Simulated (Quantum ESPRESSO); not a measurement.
**Constrained canting in MnAu**

Wanted: bilinear and biquadratic couplings of MnAu from constrained non-collinear runs.

Program: Quantum ESPRESSO 7.5. Level of theory: PBE; plane waves with GBRV 1.5 PBE potentials, no spin-orbit coupling. Results are calculated unless marked as measured.

Most raw output is cut from this account.

### Step 1. Starting point

It takes space group Pm-3m (No. 221, cubic). Conventional cell: a = 3.208 Å, b = 3.208 Å, c = 3.208 Å, α = 90.00°, β = 90.00°, γ = 90.00°. Mn has 8 Au at 2.78 Å nearest. Nearest to Au lie 8 Mn at 2.78 Å. Farther neighbours are not listed.

The cell comes from Materials Project 2023-11-01, a database of computed structures, and need not be the stable phase.

### Step 2. The collinear order that defines the sublattices

Typed as antiferro q=(1/2,1/2,1/2) +-. The wavevector q is in fractions of the reciprocal vectors of the crystal's primitive cell, as the cells of these inputs are built from it; moments change sign between cells as cos(2π q·R).

pw.in

```
&CONTROL
  calculation = 'scf'
  prefix = 'pwscf'
  outdir = './tmp'
  pseudo_dir = './pseudo'
  disk_io = 'nowf'
/
&SYSTEM
  ibrav = 0
  celldm(1) = 8
  nat = 4
  ntyp = 3
  ecutwfc = 34
  ecutrho = 238
  nbnd = 35
  occupations = 'smearing'
  smearing = 'fd'
  degauss = 0.00734986
  nspin = 2
  starting_magnetization(1) = 0.2333
  starting_magnetization(2) = -0.2333
  starting_magnetization(3) = 0
/
&ELECTRONS
  conv_thr = 4d-08
  electron_maxstep = 150
  mixing_beta = 0.1
/
ATOMIC_SPECIES
Mn1    54.9380 mn_pbe_v1.5.uspp.F.UPF
Mn2    54.9380 mn_pbe_v1.5.uspp.F.UPF
Au    196.9666 au_pbe_v1.uspp.F.UPF
CELL_PARAMETERS alat
   1.5154460565895    0.0000000000000    0.0000000000000
   0.7577230282948    0.7577230282948    0.0000000000000
   0.7577230282948    0.0000000000000    0.7577230282948
ATOMIC_POSITIONS crystal
Mn1     0.7500000000    0.5000000000    0.5000000000
Mn2     0.2500000000    0.5000000000    0.5000000000
Au      0.0000000000    0.0000000000    0.0000000000
Au      0.5000000000    0.0000000000    0.0000000000
K_POINTS automatic
3 6 6 0 0 0
```

Launch:

```console
$ OMP_NUM_THREADS=1 mpirun -n 4 pw.x -nk 4 -in pw.in > pw.out
```

Elapsed: 17 s, on 4 MPI ranks of Arm Neoverse V1, shared host; peak memory 0.48 GiB; 66 s of CPU time.

Spin moment in the atom's sphere by atom:

```tsv
atom	spin moment in the atom's sphere (μB)
Mn1	3.91
Mn2	-3.91
Au3	0.00
Au4	0.00
```

Numbers from this step:

- smearing term TS: 0.09489 eV
- magnetization: 0 μB
- absolute magnetization: 8.306 μB
- final state: antiferromagnetic

### Step 3. The parallel state in the same cell

This run has no penalty. It is needed because the penalty of the later runs acts on every atom: an induced moment is typed with its parallel value times cos(θ/2) along z and its opposed value times sin(θ/2) along x, rounded to 0.01 μB.

pw.in

```
&CONTROL
  calculation = 'scf'
  prefix = 'pwscf'
  outdir = './tmp'
  pseudo_dir = './pseudo'
  disk_io = 'nowf'
/
&SYSTEM
  ibrav = 0
  celldm(1) = 8
  nat = 4
  ntyp = 2
  ecutwfc = 34
  ecutrho = 238
  nbnd = 39
  occupations = 'smearing'
  smearing = 'fd'
  degauss = 0.00734986
  nspin = 2
  starting_magnetization(1) = 0.2333
  starting_magnetization(2) = 0
/
&ELECTRONS
  conv_thr = 4d-08
  electron_maxstep = 150
  mixing_beta = 0.1
/
ATOMIC_SPECIES
Mn     54.9380 mn_pbe_v1.5.uspp.F.UPF
Au    196.9666 au_pbe_v1.uspp.F.UPF
CELL_PARAMETERS alat
   1.5154460565895    0.0000000000000    0.0000000000000
   0.7577230282948    0.7577230282948    0.0000000000000
   0.7577230282948    0.0000000000000    0.7577230282948
ATOMIC_POSITIONS crystal
Mn      0.7500000000    0.5000000000    0.5000000000
Mn      0.2500000000    0.5000000000    0.5000000000
Au      0.0000000000    0.0000000000    0.0000000000
Au      0.5000000000    0.0000000000    0.0000000000
K_POINTS automatic
3 6 6 0 0 0
```

Elapsed: 14 s, on 4 MPI ranks; peak memory 0.4 GiB.

Spin moment in the atom's sphere by atom:

```tsv
atom	spin moment in the atom's sphere (μB)
Mn1	3.91
Mn2	3.91
Au3	0.09
Au4	0.09
```

Numbers from this step:

| Property | Result |
| --- | --- |
| smearing term TS | 0.1054 eV |
| magnetization | 8.175 μB |
| absolute magnetization | 8.466 μB |
| final state | ferromagnetic |

### Step 4. Angle 0°, no penalty

The two sets tilt by half the angle to either side of z. A collinear state is stationary and needs no penalty.

pw.in, as its differences from that of step 3:

```diff
@@ -14,3 +14,3 @@
   ecutrho = 238
-  nbnd = 39
+  nbnd = 70
   occupations = 'smearing'
@@ -18,4 +18,6 @@
   degauss = 0.00734986
-  nspin = 2
-  starting_magnetization(1) = 0.2333
+  noncolin = .true.
+  starting_magnetization(1) = 0.2607
+  angle1(1) = 0
+  angle2(1) = 0
   starting_magnetization(2) = 0
```

Elapsed: 61 s, on 4 MPI ranks; peak memory 0.66 GiB.

Spin moment in the atom's sphere by atom:

```tsv
atom	x (μB)	y (μB)	z (μB)	size
Mn1	0.00	0.00	3.91	3.91
Mn2	0.00	0.00	3.91	3.91
Au3	0.00	0.00	0.09	0.09
Au4	0.00	0.00	0.09	0.09
```

Numbers from this step:

```yaml
smearing_term_ts: 0.1054 eV
magnetization: 0, 0, 8.175 μB
absolute_magnetization: 8.465 μB
final_state: ferromagnetic
```

### Step 5. Angle 60°, lambda 0.5 Ry

A penalty pulls the polar angle of each moment to the typed one; its size and its azimuth are free.

pw.in, as its differences from that of step 4:

```diff
@@ -11,3 +11,3 @@
   nat = 4
-  ntyp = 2
+  ntyp = 3
   ecutwfc = 34
@@ -20,5 +20,12 @@
   starting_magnetization(1) = 0.2607
-  angle1(1) = 0
+  angle1(1) = 30
   angle2(1) = 0
-  starting_magnetization(2) = 0
+  starting_magnetization(2) = 0.2607
+  angle1(2) = 30
+  angle2(2) = 180
+  starting_magnetization(3) = 0.0073
+  angle1(3) = 0
+  angle2(3) = 0
+  constrained_magnetization = 'atomic direction'
+  lambda = 0.5
 /
@@ -30,3 +37,4 @@
 ATOMIC_SPECIES
-Mn     54.9380 mn_pbe_v1.5.uspp.F.UPF
+Mn1    54.9380 mn_pbe_v1.5.uspp.F.UPF
+Mn2    54.9380 mn_pbe_v1.5.uspp.F.UPF
 Au    196.9666 au_pbe_v1.uspp.F.UPF
@@ -37,4 +45,4 @@
 ATOMIC_POSITIONS crystal
-Mn      0.7500000000    0.5000000000    0.5000000000
-Mn      0.2500000000    0.5000000000    0.5000000000
+Mn1     0.7500000000    0.5000000000    0.5000000000
+Mn2     0.2500000000    0.5000000000    0.5000000000
 Au      0.0000000000    0.0000000000    0.0000000000
```

The job ended after 2.2 min (4 MPI ranks; peak memory 0.74 GiB; 8.7 min of CPU time).

Spin moment in the atom's sphere by atom:

```tsv
atom	x (μB)	y (μB)	z (μB)	size
Mn1	2.05	0.00	3.35	3.93
Mn2	-2.05	0.00	3.35	3.93
Au3	0.00	0.00	0.08	0.08
Au4	0.00	0.00	0.08	0.08
```

This step gave:

- smearing term TS: 0.09964 eV
- magnetization: 0, 0, 7.051 μB
- absolute magnetization: 8.487 μB
- penalty energy: 2.463 meV
- final state: non-collinear

### Step 6. Angle 120°, lambda 0.5 Ry

pw.in, as its differences from that of step 5:

```diff
@@ -20,8 +20,8 @@
   starting_magnetization(1) = 0.2607
-  angle1(1) = 30
+  angle1(1) = 60
   angle2(1) = 0
   starting_magnetization(2) = 0.2607
-  angle1(2) = 30
+  angle1(2) = 60
   angle2(2) = 180
-  starting_magnetization(3) = 0.0073
+  starting_magnetization(3) = 0.0036
   angle1(3) = 0
```

Wall time 93 s (4 MPI ranks); peak memory 0.61 GiB; 6.2 min of CPU time.

This step gave:

- smearing term TS: 0.09909 eV
- magnetization: 0, 0, 4.067 μB
- absolute magnetization: 8.401 μB
- penalty energy: 0.7289 meV
- final state: non-collinear
- largest moment: 3.918 μB

### Step 7. Angle 180°, no penalty

pw.in, as its differences from that of step 6:

```diff
@@ -20,12 +20,8 @@
   starting_magnetization(1) = 0.2607
-  angle1(1) = 60
+  angle1(1) = 90
   angle2(1) = 0
   starting_magnetization(2) = 0.2607
-  angle1(2) = 60
+  angle1(2) = 90
   angle2(2) = 180
-  starting_magnetization(3) = 0.0036
-  angle1(3) = 0
-  angle2(3) = 0
-  constrained_magnetization = 'atomic direction'
-  lambda = 0.5
+  starting_magnetization(3) = 0
 /
```

Elapsed: 55 s, on 4 MPI ranks; peak memory 0.55 GiB.

Read from the output:

- smearing term TS: 0.09490 eV
- magnetization: 0, 0, 0 μB
- absolute magnetization: 8.306 μB
- final state: antiferromagnetic
- largest moment: 3.912 μB

### Step 8. What a mistake does

One input was spoiled on purpose, to see how the program answers.

pw.in

```
&CONTROL
  calculation = 'scf'
  prefix = 'pwscf'
  outdir = './tmp'
  pseudo_dir = './pseudo'
  disk_io = 'nowf'
/
&SYSTEM
  ibrav = 0
  nat = 4
  ntyp = 3
  ecutwfc = 34
  ecutrho = 238
  nbnd = 35
  occupations = 'smearing'
  smearing = 'fd'
  degauss = 0.00734986
  nspin = 2
  starting_magnetization(1) = 0.2333
  starting_magnetization(2) = -0.2333
  starting_magnetization(3) = 0
/
&ELECTRONS
  conv_thr = 4d-08
  electron_maxstep = 75
  mixing_beta = 0.1
/
ATOMIC_SPECIES
Mn1    54.9380 missing.upf
Mn2    54.9380 mn_pbe_v1.5.uspp.F.UPF
Au    196.9666 au_pbe_v1.uspp.F.UPF
CELL_PARAMETERS angstrom
   6.4155161400    0.0000000000    0.0000000000
   3.2077580700    3.2077580700    0.0000000000
   3.2077580700    0.0000000000    3.2077580700
ATOMIC_POSITIONS crystal
Mn1     0.7500000000    0.5000000000    0.5000000000
Mn2     0.2500000000    0.5000000000    0.5000000000
Au      0.0000000000    0.0000000000    0.0000000000
Au      0.5000000000    0.0000000000    0.0000000000
K_POINTS automatic
3 6 6 0 0 0
```

It took 0.48 s on 4 MPI ranks; peak memory 0.05 GiB.

The program refused the input before any cycle.

The program's message: “readpp (1): file ./pseudo/missing.upf not found”

The fault put into the input: a potential file that isn't there.

### Step 9. The angles together

Canting:

```tsv
lambda (Ry)	typed angle (degrees)	final angle (degrees)	energy less that at the first angle (meV a seeded atom)	penalty energy, not in the total (meV a cell)	largest site moment (μB)	CPU time (s)
-	0	0	0	0	3.907	243.2
0.5	60	63.02	-28.58	2.463	3.926	523.6
0.5	120	121	-76.37	0.7289	3.918	371.6
-	180	180	-101.4	0	3.912	219.5
```

A fit to E = E0 − A cos θ − B cos² θ gives A = -50.5 meV and B = -0.347 meV a seeded atom.

### Step 10. Results

* angle of lowest energy: 180°
* range of the energy: 101 meV a seeded atom
* range of the largest moment: 3.91 to 3.93 μB
* bilinear coefficient A: -50.5 meV
* biquadratic coefficient B: -0.347 meV

What this shows: The penalty holds the angles within 3.0° of the typed ones. A is negative, so opposed sublattices are favoured; B is 0.0069 of it in size, but four points for three parameters hardly fix B. The largest moment changes by 0.47 % over the angles. This holds for the two sublattices of this cell; other orders were not tried. Without spin–orbit coupling only the angle between the moments matters. The mesh is coarse, so differences of some ten meV can be noise where moments are itinerant. This program evaluates a GGA otherwise when all starting moments share an axis than when they do not, so collinear and canted runs are not quite comparable. Energies are free energies at an electronic temperature of 1160 K, which lowers moments and differences where the moments are itinerant. The cutoff lies under the 40 Ry that these files are usually run at.

[Logs and program files are shortened in this print: banners, set-up blocks, solver, clock and traceback lines can be left out without a mark of their own.]

[Logs are printed without paths, hosts, clocks, repeated set-up lines and the standing remarks that a program may print on its own settings, such as how far it seeks lower states.]

[Hosts, paths, dates, database ids (printed as entryN), source tags and the programs' standing remarks are cut or masked in the printed files.]

[Where a cell is said to come from a database of computed structures, the database is the Materials Project.]
